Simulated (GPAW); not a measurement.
**Si K ELNES/XANES of CaSi2 (P-3m1) from DFT**

Aim: the near-edge shape at the Si K edge of CaSi2 (P-3m1), and what the core hole does to it.

Method: X-ray absorption from dipole matrix elements to empty bands, plane-wave PAW LDA, in GPAW 26.7.0.

Most raw output is cut from this account.

## 1. Starting point

The structure is trigonal, space group P-3m1 (No. 164). Conventional cell: a = 3.850 Å, b = 3.850 Å, c = 5.200 Å, α = 90.00°, β = 90.00°, γ = 120.00°. Nearest to Ca lie 6 Si at 3.04 Å. Nearest to Si lie 3 Si at 2.45 Å and 3 Ca at 3.04 Å. Farther neighbours are not listed.

## 2. The field without a hole

The ground state comes first: it tells whether the system has a gap, which decides how the excited electron is treated.

scf.py reads:

```python
import numpy as np
from ase import Atoms
from ase.parallel import parprint, paropen
from gpaw import GPAW, PW, FermiDirac, Mixer, MixerDif, setup_paths
from gpaw.test import gen
setup_paths.insert(0, '.')
gen('Si', name='nch1s', xcname='LDA', corehole=(1, 0, 0), write_xml=True)
from gpaw.mpi import world
world.barrier()

atoms = Atoms('CaSi2',
    cell=[[3.85, 0, 0],
     [-1.925, 3.3341978, 0],
     [0, 0, 5.2]],
    scaled_positions=[[0, 0, 0],
     [0.66666667, 0.33333333, 0.6],
     [0.33333333, 0.66666667, 0.4]],
    pbc=True)
atoms.calc = calc = GPAW(legacy_gpaw=True, mode=PW(430), xc='LDA', setups={1: 'nch1s'},
    kpts={'size': (7, 7, 5), 'gamma': True}, occupations=FermiDirac(0.05),
    charge=0, mixer=Mixer(0.1, 5, 50), maxiter=150,
    convergence={'density': 0.0001}, txt='scf.txt')
energy = atoms.get_potential_energy() + calc.get_reference_energy()
ef = calc.get_fermi_level()
out = dict(energy=energy, fermi=ef, forces=atoms.get_forces().tolist())
parprint(f'all-electron energy {energy:.4f} eV, Fermi level {ef:.4f} eV')
ev = np.array([[calc.get_eigenvalues(k, s) for k in range(len(calc.get_ibz_k_points()))] for s in range(calc.get_number_of_spins())])
out['homo'], out['lumo'], out['counts'] = ev[ev < ef].max(), ev[ev > ef].min(), sorted(set((ev < ef).sum((0, 2)).tolist()))
out['filled'] = (ev[:, 0] < ef).sum(1).tolist()
import json
with paropen('out.json', 'w') as f:
    json.dump(out, f)
```

The run is started by

```sh
$ OMP_NUM_THREADS=1 mpirun -n 4 gpaw python scf.py
```

Elapsed: 5.4 s, on 4 MPI ranks of Arm Neoverse V2, shared host; peak memory 0.18 GiB; 21 s of CPU time.

The mesh shows no gap, so the system is treated as a metal and the core electron is put at the Fermi level (neutral cell).

## 3. Spectrum without a core hole, Si atom 2

This cheap baseline ignores the attraction of the hole: it shows the absorber's empty states as they are in the ground state. The data set with a hole of occupation 0 only carries the core orbital.

The absorber has 3 Si at 2.45 Å and 3 Ca at 3.04 Å (distorted octahedral, site symmetry 3m).

xas.py reads:

```python
import numpy as np
from ase import Atoms
from ase.parallel import parprint, paropen
from gpaw import GPAW, PW, FermiDirac, Mixer, MixerDif, setup_paths
from gpaw.test import gen
setup_paths.insert(0, '.')
gen('Si', name='nch1s', xcname='LDA', corehole=(1, 0, 0), write_xml=True)
from gpaw.mpi import world
world.barrier()

atoms = Atoms('CaSi2',
    cell=[[3.85, 0, 0],
     [-1.925, 3.3341978, 0],
     [0, 0, 5.2]],
    scaled_positions=[[0, 0, 0],
     [0.66666667, 0.33333333, 0.6],
     [0.33333333, 0.66666667, 0.4]],
    pbc=True)
atoms.calc = calc = GPAW(legacy_gpaw=True, mode=PW(430), xc='LDA', setups={1: 'nch1s'},
    kpts={'size': (10, 10, 7), 'gamma': True}, occupations=FermiDirac(0.1),
    charge=0, mixer=Mixer(0.1, 5, 50), maxiter=150,
    convergence={'density': 0.0001}, txt='scf.txt')
energy = atoms.get_potential_energy() + calc.get_reference_energy()
ef = calc.get_fermi_level()
out = dict(energy=energy, fermi=ef, forces=atoms.get_forces().tolist())
parprint(f'all-electron energy {energy:.4f} eV, Fermi level {ef:.4f} eV')
ev = np.array([[calc.get_eigenvalues(k, s) for k in range(len(calc.get_ibz_k_points()))] for s in range(calc.get_number_of_spins())])
out['homo'], out['lumo'], out['counts'] = ev[ev < ef].max(), ev[ev > ef].min(), sorted(set((ev < ef).sum((0, 2)).tolist()))
out['filled'] = (ev[:, 0] < ef).sum(1).tolist()

from ase.units import Ha
from gpaw.xas import dipole_matrix_elements
nb = int(calc.get_number_of_electrons() / 2) + 43
top, nb = nb, nb + 8 + nb // 12
nscf = calc.fixed_density(kpts={'size': (6, 6, 4), 'gamma': True}, nbands=nb,
    convergence={'bands': top, 'eigenstates': 1e-5}, maxiter=60, txt='nscf.txt')
cell = atoms.cell.array
ops = [cell.T @ U.T @ np.linalg.inv(cell.T) for U in nscf.wfs.kd.symmetry.op_scc]
E = np.arange(-25, 34, 0.1)
fwhm = np.interp(E, [4, 25], [0.9, 3.5])
Y, X, zero, highest = 0, 0, 1e9, 1e9
for spin in range(nscf.get_number_of_spins()):
    wfs = nscf.wfs
    A = dipole_matrix_elements(wfs.setups[1])
    eps = np.zeros((wfs.kd.nibzkpts, nb))
    d = np.zeros((3, A.shape[1], wfs.kd.nibzkpts, nb), complex)
    for kpt in wfs.kpt_u:
        if kpt.s == spin and 1 in kpt.P_ani:
            eps[kpt.k] = kpt.eps_n * Ha
            d[:, :, kpt.k] = (kpt.weight * wfs.nspins / 2) ** 0.5 * np.inner(A, kpt.P_ani[1])
    world.sum(eps)
    world.sum(d)
    T = np.einsum('amkn,bmkn->abkn', d, d.conj()).real
    T = sum(np.einsum('ai,ijkn,bj->abkn', R, T, R) for R in ops) / len(ops)
    empty = eps > ef
    zero, highest = min(zero, eps[empty].min()), min(highest, eps[:, top - 1].min())
    lines = [(eps, T, empty)] if spin == 0 else lines + [(eps, T, empty)]
for eps, T, empty in lines:
    f = np.einsum('aakn->akn', T).reshape(3, -1)
    x = eps.ravel() - zero
    w = np.interp(x, E, fwhm) / 2.35482
    g = np.exp(-0.5 * ((E[:, None] - x) / w) ** 2) / (w * (2 * np.pi) ** 0.5)
    Y = Y + (f * empty.ravel()) @ g.T
    X = X + (f * ~empty.ravel()) @ g.T
out.update(E=E.round(2).tolist(), xas=Y.tolist(), xes=X.tolist(), zero=zero, valid=highest - zero, nk=len(eps), nb=nb)
for i in range(0, len(E), 10):
    parprint(f'{E[i]:7.2f}', *(f'{v:10.3e}' for v in Y[:, i]))
import json
with paropen('out.json', 'w') as f:
    json.dump(out, f)
```

The run is started by

```sh
$ OMP_NUM_THREADS=1 mpirun -n 4 gpaw python xas.py
```

Elapsed: 20 s, on 4 MPI ranks; peak memory 0.25 GiB; 78 s of CPU time.

The Si K spectrum, Si atom 2, no core hole (energy from the lowest empty level; intensity scaled to a mean of 1 over the first 20 eV; polarised curves are means over the symmetry-equivalent atoms):

| E (eV) | isotropic | ε ⊥ c | ε ∥ c |
| --- | --- | --- | --- |
| -2.00 | 0.00 | 0.00 | 0.00 |
| -1.25 | 0.00 | 0.00 | 0.00 |
| -0.50 | 0.03 | 0.03 | 0.04 |
| 0.25 | 0.30 | 0.27 | 0.37 |
| 1.00 | 0.93 | 0.97 | 0.87 |
| 1.75 | 1.39 | 1.40 | 1.36 |
| 2.50 | 1.06 | 1.12 | 0.94 |
| 3.25 | 0.85 | 0.98 | 0.60 |
| 4.00 | 1.04 | 1.07 | 0.96 |
| 4.75 | 0.92 | 0.90 | 0.97 |
| 5.50 | 1.03 | 0.83 | 1.41 |
| 6.25 | 1.33 | 1.22 | 1.55 |
| 7.00 | 1.29 | 1.29 | 1.30 |
| 7.75 | 1.07 | 1.03 | 1.14 |
| 8.50 | 1.02 | 0.94 | 1.17 |
| 9.25 | 1.00 | 1.02 | 0.97 |
| 10.00 | 1.09 | 1.21 | 0.85 |
| 10.75 | 1.33 | 1.51 | 0.97 |
| 11.50 | 1.33 | 1.45 | 1.07 |
| 12.25 | 1.03 | 1.05 | 0.99 |
| 13.00 | 0.81 | 0.77 | 0.89 |
| 13.75 | 0.84 | 0.79 | 0.93 |
| 14.50 | 0.97 | 0.96 | 0.99 |
| 15.25 | 1.03 | 1.07 | 0.95 |
| 16.00 | 0.97 | 1.03 | 0.86 |
| 16.75 | 0.85 | 0.88 | 0.79 |
| 17.50 | 0.77 | 0.77 | 0.78 |
| 18.25 | 0.78 | 0.77 | 0.80 |
| 19.00 | 0.85 | 0.87 | 0.80 |
| 19.75 | 0.93 | 1.00 | 0.79 |
| 20.50 | 0.97 | 1.06 | 0.80 |
| 21.25 | 0.97 | 1.04 | 0.83 |
| 22.00 | 0.94 | 0.97 | 0.88 |
| 22.75 | 0.89 | 0.88 | 0.93 |
| 23.50 | 0.84 | 0.78 | 0.95 |
| 24.25 | 0.78 | 0.69 | 0.94 |
| 25.00 | 0.73 | 0.65 | 0.91 |
| 25.75 | 0.72 | 0.65 | 0.87 |
| 26.50 | 0.74 | 0.69 | 0.83 |
| 27.25 | 0.77 | 0.75 | 0.80 |
| 28.00 | 0.79 | 0.80 | 0.78 |
| 28.75 | 0.82 | 0.83 | 0.79 |

Main maxima below 24 eV (height): 1.9 eV (1.41), 4.0 eV (1.04), 6.5 eV (1.37), 11.1 eV (1.38), 15.2 eV (1.03) and 20.8 eV (0.97). A K edge sees empty p states on the absorber.

The same matrix elements for filled bands give the Si K emission of Si atom 2 (ground-state approximation; energy from the lowest empty level, largest value 1):

| E (eV) | emission |
| --- | --- |
| -24.00 | 0.00 |
| -23.25 | 0.00 |
| -22.50 | 0.00 |
| -21.75 | 0.00 |
| -21.00 | 0.00 |
| -20.25 | 0.00 |
| -19.50 | 0.00 |
| -18.75 | 0.00 |
| -18.00 | 0.00 |
| -17.25 | 0.00 |
| -16.50 | 0.00 |
| -15.75 | 0.00 |
| -15.00 | 0.00 |
| -14.25 | 0.00 |
| -13.50 | 0.00 |
| -12.75 | 0.00 |
| -12.00 | 0.00 |
| -11.25 | 0.01 |
| -10.50 | 0.04 |
| -9.75 | 0.05 |
| -9.00 | 0.06 |
| -8.25 | 0.04 |
| -7.50 | 0.12 |
| -6.75 | 0.12 |
| -6.00 | 0.14 |
| -5.25 | 0.13 |
| -4.50 | 0.45 |
| -3.75 | 0.83 |
| -3.00 | 0.99 |
| -2.25 | 0.91 |
| -1.50 | 0.81 |
| -0.75 | 0.29 |
| 0.00 | 0.04 |
| 0.75 | 0.00 |
| 1.50 | 0.00 |
| 2.25 | 0.00 |
| 3.00 | 0.00 |

Emission maxima: -2.8 eV (1.00).

## 4. Reference energy of the supercell

The photon energy needs a difference of total energies, so the cell and mesh of the coming hole run are first run without a hole.

Edit scf.py of step 2 so:

```diff
@@ -10,12 +10,27 @@
 
-atoms = Atoms('CaSi2',
-    cell=[[3.85, 0, 0],
-     [-1.925, 3.3341978, 0],
-     [0, 0, 5.2]],
+atoms = Atoms('Ca6Si12',
+    cell=[[5.775, -3.3341978, 0],
+     [-5.775, -3.3341978, 0],
+     [0, 0, -10.4]],
     scaled_positions=[[0, 0, 0],
-     [0.66666667, 0.33333333, 0.6],
-     [0.33333333, 0.66666667, 0.4]],
+     [0.66666667, 0.33333333, 0],
+     [0, 0, 0.5],
+     [0.33333333, 0.66666667, 0],
+     [0.66666667, 0.33333333, 0.5],
+     [0.33333333, 0.66666667, 0.5],
+     [0, 0.66666667, 0.7],
+     [0.66666667, 0, 0.7],
+     [0, 0.66666667, 0.2],
+     [0.33333333, 0.33333333, 0.7],
+     [0.66666667, 0, 0.2],
+     [0.33333333, 0.33333333, 0.2],
+     [0.66666667, 0.66666667, 0.8],
+     [0.33333333, 0, 0.8],
+     [0.66666667, 0.66666667, 0.3],
+     [0, 0.33333333, 0.8],
+     [0.33333333, 0, 0.3],
+     [0, 0.33333333, 0.3]],
     pbc=True)
-atoms.calc = calc = GPAW(legacy_gpaw=True, mode=PW(430), xc='LDA', setups={1: 'nch1s'},
-    kpts={'size': (7, 7, 5), 'gamma': True}, occupations=FermiDirac(0.05),
+atoms.calc = calc = GPAW(legacy_gpaw=True, mode=PW(430), xc='LDA', setups={6: 'nch1s'},
+    kpts={'size': (3, 3, 2), 'gamma': True}, occupations=FermiDirac(0.1),
     charge=0, mixer=Mixer(0.1, 5, 50), maxiter=150,
```

The run is started by

```sh
$ OMP_NUM_THREADS=1 mpirun -n 4 gpaw python scf.py
```

Wall time 48 s (4 MPI ranks); peak memory 0.28 GiB.

Reference energy: -205194.942 eV with the cores included.

## 5. Spectrum with XCH, Si atom 2

The holes are 6.7 Å apart. In GPAW the data set carries the hole's charge, so charge=0 means a charged cell and charge=-1 a neutral one. The excited electron is kept in the cell, where it fills the lowest empty states and screens the hole. After the field has converged, empty bands are computed with the density fixed and the dipole matrix elements are summed.

Edit xas.py of step 3 so:

```diff
@@ -6,3 +6,3 @@
 setup_paths.insert(0, '.')
-gen('Si', name='nch1s', xcname='LDA', corehole=(1, 0, 0), write_xml=True)
+gen('Si', name='fch1s', xcname='LDA', corehole=(1, 0, 1), write_xml=True)
 from gpaw.mpi import world
@@ -10,13 +10,28 @@
 
-atoms = Atoms('CaSi2',
-    cell=[[3.85, 0, 0],
-     [-1.925, 3.3341978, 0],
-     [0, 0, 5.2]],
+atoms = Atoms('Ca6Si12',
+    cell=[[5.775, -3.3341978, 0],
+     [-5.775, -3.3341978, 0],
+     [0, 0, -10.4]],
     scaled_positions=[[0, 0, 0],
-     [0.66666667, 0.33333333, 0.6],
-     [0.33333333, 0.66666667, 0.4]],
+     [0.66666667, 0.33333333, 0],
+     [0, 0, 0.5],
+     [0.33333333, 0.66666667, 0],
+     [0.66666667, 0.33333333, 0.5],
+     [0.33333333, 0.66666667, 0.5],
+     [0, 0.66666667, 0.7],
+     [0.66666667, 0, 0.7],
+     [0, 0.66666667, 0.2],
+     [0.33333333, 0.33333333, 0.7],
+     [0.66666667, 0, 0.2],
+     [0.33333333, 0.33333333, 0.2],
+     [0.66666667, 0.66666667, 0.8],
+     [0.33333333, 0, 0.8],
+     [0.66666667, 0.66666667, 0.3],
+     [0, 0.33333333, 0.8],
+     [0.33333333, 0, 0.3],
+     [0, 0.33333333, 0.3]],
     pbc=True)
-atoms.calc = calc = GPAW(legacy_gpaw=True, mode=PW(430), xc='LDA', setups={1: 'nch1s'},
-    kpts={'size': (10, 10, 7), 'gamma': True}, occupations=FermiDirac(0.1),
-    charge=0, mixer=Mixer(0.1, 5, 50), maxiter=150,
+atoms.calc = calc = GPAW(legacy_gpaw=True, mode=PW(430), xc='LDA', setups={6: 'fch1s'},
+    kpts={'size': (3, 3, 2), 'gamma': True}, occupations=FermiDirac(0.1),
+    charge=-1, mixer=Mixer(0.1, 5, 50), maxiter=150,
     convergence={'density': 0.0001}, txt='scf.txt')
@@ -32,5 +47,5 @@
 from gpaw.xas import dipole_matrix_elements
-nb = int(calc.get_number_of_electrons() / 2) + 43
+nb = int(calc.get_number_of_electrons() / 2) + 240
 top, nb = nb, nb + 8 + nb // 12
-nscf = calc.fixed_density(kpts={'size': (6, 6, 4), 'gamma': True}, nbands=nb,
+nscf = calc.fixed_density(kpts={'size': (4, 4, 2), 'gamma': True}, nbands=nb,
     convergence={'bands': top, 'eigenstates': 1e-5}, maxiter=60, txt='nscf.txt')
@@ -38,3 +53,3 @@
 ops = [cell.T @ U.T @ np.linalg.inv(cell.T) for U in nscf.wfs.kd.symmetry.op_scc]
-E = np.arange(-25, 34, 0.1)
+E = np.arange(-6, 34, 0.1)
 fwhm = np.interp(E, [4, 25], [0.9, 3.5])
@@ -43,3 +58,3 @@
     wfs = nscf.wfs
-    A = dipole_matrix_elements(wfs.setups[1])
+    A = dipole_matrix_elements(wfs.setups[6])
     eps = np.zeros((wfs.kd.nibzkpts, nb))
@@ -47,5 +62,5 @@
     for kpt in wfs.kpt_u:
-        if kpt.s == spin and 1 in kpt.P_ani:
+        if kpt.s == spin and 6 in kpt.P_ani:
             eps[kpt.k] = kpt.eps_n * Ha
-            d[:, :, kpt.k] = (kpt.weight * wfs.nspins / 2) ** 0.5 * np.inner(A, kpt.P_ani[1])
+            d[:, :, kpt.k] = (kpt.weight * wfs.nspins / 2) ** 0.5 * np.inner(A, kpt.P_ani[6])
     world.sum(eps)
```

The run is started by

```sh
$ OMP_NUM_THREADS=1 mpirun -n 4 gpaw python xas.py
```

The job ended after 7.1 min (4 MPI ranks; peak memory 0.7 GiB; 28 min of CPU time).

The Si K spectrum, Si atom 2, excited-electron core hole (neutral cell) (energy from the lowest empty level; intensity scaled to a mean of 1 over the first 20 eV; polarised curves are means over the symmetry-equivalent atoms):

| E (eV) | isotropic | ε ⊥ c | ε ∥ c |
| --- | --- | --- | --- |
| -2.0 | 0.00 | 0.00 | 0.00 |
| -1.5 | 0.00 | 0.00 | 0.00 |
| -1.0 | 0.01 | 0.01 | 0.01 |
| -0.5 | 0.14 | 0.11 | 0.21 |
| 0.0 | 0.70 | 0.66 | 0.77 |
| 0.5 | 1.47 | 1.59 | 1.23 |
| 1.0 | 1.70 | 1.87 | 1.35 |
| 1.5 | 1.58 | 1.71 | 1.32 |
| 2.0 | 1.11 | 1.18 | 0.95 |
| 2.5 | 0.85 | 0.97 | 0.60 |
| 3.0 | 0.97 | 1.08 | 0.75 |
| 3.5 | 1.17 | 1.15 | 1.19 |
| 4.0 | 1.28 | 1.20 | 1.42 |
| 4.5 | 1.29 | 1.17 | 1.52 |
| 5.0 | 1.24 | 1.06 | 1.59 |
| 5.5 | 1.18 | 1.03 | 1.48 |
| 6.0 | 1.12 | 1.07 | 1.23 |
| 6.5 | 1.10 | 1.13 | 1.04 |
| 7.0 | 1.11 | 1.18 | 0.99 |
| 7.5 | 1.08 | 1.12 | 1.00 |
| 8.0 | 1.09 | 1.10 | 1.05 |
| 8.5 | 1.08 | 1.14 | 0.98 |
| 9.0 | 1.03 | 1.14 | 0.83 |
| 9.5 | 1.01 | 1.14 | 0.75 |
| 10.0 | 1.04 | 1.16 | 0.80 |
| 10.5 | 1.05 | 1.14 | 0.89 |
| 11.0 | 1.01 | 1.05 | 0.93 |
| 11.5 | 0.92 | 0.93 | 0.90 |
| 12.0 | 0.84 | 0.85 | 0.83 |
| 12.5 | 0.80 | 0.80 | 0.78 |
| 13.0 | 0.79 | 0.79 | 0.78 |
| 13.5 | 0.79 | 0.79 | 0.80 |
| 14.0 | 0.80 | 0.79 | 0.82 |
| 14.5 | 0.80 | 0.79 | 0.82 |
| 15.0 | 0.79 | 0.78 | 0.81 |
| 15.5 | 0.78 | 0.77 | 0.78 |
| 16.0 | 0.76 | 0.77 | 0.74 |
| 16.5 | 0.74 | 0.76 | 0.70 |
| 17.0 | 0.74 | 0.77 | 0.68 |
| 17.5 | 0.76 | 0.79 | 0.69 |
| 18.0 | 0.79 | 0.82 | 0.72 |
| 18.5 | 0.82 | 0.85 | 0.75 |
| 19.0 | 0.83 | 0.86 | 0.77 |
| 19.5 | 0.83 | 0.86 | 0.78 |
| 20.0 | 0.83 | 0.85 | 0.78 |
| 20.5 | 0.81 | 0.83 | 0.78 |
| 21.0 | 0.80 | 0.80 | 0.79 |
| 21.5 | 0.79 | 0.78 | 0.81 |
| 22.0 | 0.78 | 0.75 | 0.83 |
| 22.5 | 0.76 | 0.71 | 0.86 |
| 23.0 | 0.73 | 0.67 | 0.87 |
| 23.5 | 0.71 | 0.63 | 0.87 |
| 24.0 | 0.68 | 0.59 | 0.85 |
| 24.5 | 0.65 | 0.57 | 0.82 |
| 25.0 | 0.64 | 0.57 | 0.79 |
| 25.5 | 0.63 | 0.58 | 0.75 |
| 26.0 | 0.64 | 0.60 | 0.72 |
| 26.5 | 0.66 | 0.64 | 0.69 |
| 27.0 | 0.68 | 0.68 | 0.69 |
| 27.5 | 0.71 | 0.72 | 0.69 |
| 28.0 | 0.74 | 0.76 | 0.70 |

Main maxima below 24 eV (height): 1.0 eV (1.70), 4.3 eV (1.30), 10.4 eV (1.06) and 19.3 eV (0.83). 

The total-energy difference is 1843.43 eV. One term is added: -14.86 eV, since the hole is spin-paired here and a spin-polarised one costs that much less in the free atom (computed apart). The photon energy is then 1828.57 eV. The tabulated edge of the element is 1839 eV. The functional leaves an error in such absolute values: in the free atom LDA prices this hole 7.8 eV below PBE (computed apart), and PBE is itself good to a few eV.

## 6. Spectrum with FCH, Si atom 2

The holes are 6.7 Å apart. In GPAW the data set carries the hole's charge, so charge=0 means a charged cell and charge=-1 a neutral one. The excited electron is left out and a uniform background balances the charge. After the field has converged, empty bands are computed with the density fixed and the dipole matrix elements are summed.

Changed against the first core-hole run: core hole to FCH.

Edit xas.py of step 5 so:

```diff
@@ -35,3 +35,3 @@
     kpts={'size': (3, 3, 2), 'gamma': True}, occupations=FermiDirac(0.1),
-    charge=-1, mixer=Mixer(0.1, 5, 50), maxiter=150,
+    charge=0, mixer=Mixer(0.1, 5, 50), maxiter=150,
     convergence={'density': 0.0001}, txt='scf.txt')
```

Run time: 7 min. Hardware: 4 MPI ranks; peak memory 0.69 GiB; 28 min of CPU time.

```
E (eV)  first run  this run
  -2.0       0.00      0.00
  -1.0       0.01      0.00
   0.0       0.70      0.42
   1.0       1.70      1.69
   2.0       1.11      1.42
   3.0       0.97      0.86
   4.0       1.28      1.23
   5.0       1.24      1.26
   6.0       1.12      1.16
   7.0       1.11      1.12
   8.0       1.09      1.07
   9.0       1.03      1.07
  10.0       1.04      1.01
  11.0       1.01      1.04
  12.0       0.84      0.89
  13.0       0.79      0.79
  14.0       0.80      0.79
  15.0       0.79      0.79
  16.0       0.76      0.77
  17.0       0.74      0.75
  18.0       0.79      0.77
  19.0       0.83      0.82
  20.0       0.83      0.83
  21.0       0.80      0.81
  22.0       0.78      0.78
  23.0       0.73      0.75
  24.0       0.68      0.70
  25.0       0.64      0.65
  26.0       0.64      0.64
  27.0       0.68      0.67
  28.0       0.74      0.73
```

The scaled spectrum changes by 9 % r.m.s. The highest intensity below 16 eV goes from 1.0 eV (1.70) to 1.2 eV (1.73).

The photon energy of the zero moves by -0.21 eV.

## 7. What the core hole does

Both curves are counted from their own zero, so only the shift of weight within the empty states shows.

```csv
E (eV),no hole,XCH
-2.0,0.00,0.00
-1.0,0.00,0.01
0.0,0.16,0.70
1.0,0.93,1.70
2.0,1.39,1.11
3.0,0.84,0.97
4.0,1.04,1.28
5.0,0.92,1.24
6.0,1.23,1.12
7.0,1.29,1.11
8.0,1.03,1.09
9.0,1.01,1.03
10.0,1.09,1.04
11.0,1.37,1.01
12.0,1.14,0.84
13.0,0.81,0.79
14.0,0.88,0.80
15.0,1.03,0.79
16.0,0.97,0.76
17.0,0.82,0.74
18.0,0.77,0.79
19.0,0.85,0.83
20.0,0.95,0.83
21.0,0.97,0.80
22.0,0.94,0.78
23.0,0.87,0.73
24.0,0.80,0.68
25.0,0.73,0.64
26.0,0.73,0.64
27.0,0.76,0.68
28.0,0.79,0.74
```

With each curve scaled to its own mean, the area from −2 to 6 eV with the hole is 7.6 against 5.8, and the centre of weight from −1 to 20 eV moves by -0.9 eV: the hole pulls the absorber's empty states down.

## 8. Outcome

- absorber and edge: Si K, atom 2 of the ground-state input (counted from 1)
- surroundings: 3 Si at 2.45 Å and 3 Ca at 3.04 Å (distorted octahedral, site symmetry 3m)
- highest intensity below 16 eV: 1.0 eV above the zero, height 1.70
- photon energy of the zero, with the added terms: 1828.6 eV (raw 1843.4 eV; LDA puts this hole about 8 eV below PBE, itself good to a few eV)

The Si K edge of atom 2, with 3 Si at 2.45 Å and 3 Ca at 3.04 Å (distorted octahedral, site symmetry 3m), has its highest intensity of the first 16 eV at 1.0 eV above the zero, near 1830 eV in photon energy (LDA puts this hole about 8 eV below PBE, itself good to a few eV), 1.7 times the mean level of the first 20 eV (Gaussian full width 0.9 eV up to 4 eV, rising linearly to 3.5 eV at 25 eV). With each curve scaled to its own mean, the area from −2 to 6 eV with the hole is 7.6 against 5.8, and the centre of weight from −1 to 20 eV moves by -0.9 eV: the hole pulls the absorber's empty states down. Changing the core hole to FCH alters the shape by 9 % r.m.s., a modest effect on the whole. At the Si K edge of atom 2 polarisation matters most near 5.1 eV, where the curves differ by 0.5 on this scale. The mesh is coarse (0.30 Å⁻¹ between points), so small maxima may be mesh ripples. The structure is a published determination, not relaxed.

[Logs are printed without paths, hosts, clocks, repeated set-up lines and the standing remarks that a program may print on its own settings, such as how far it seeks lower states.]

[Hosts, paths, dates, database ids (printed as entryN), source tags and the programs' standing remarks are cut or masked in the printed files.]

[Lists of maxima count a maximum above −3 eV only where it reaches 4 % of the highest in the window and stands out from its surroundings by 2 % of it (1.5 % where it reaches 55 %); shoulders and weaker maxima are passed over, and of the rest the first, up to two pre-edge ones and the few strongest are named.]
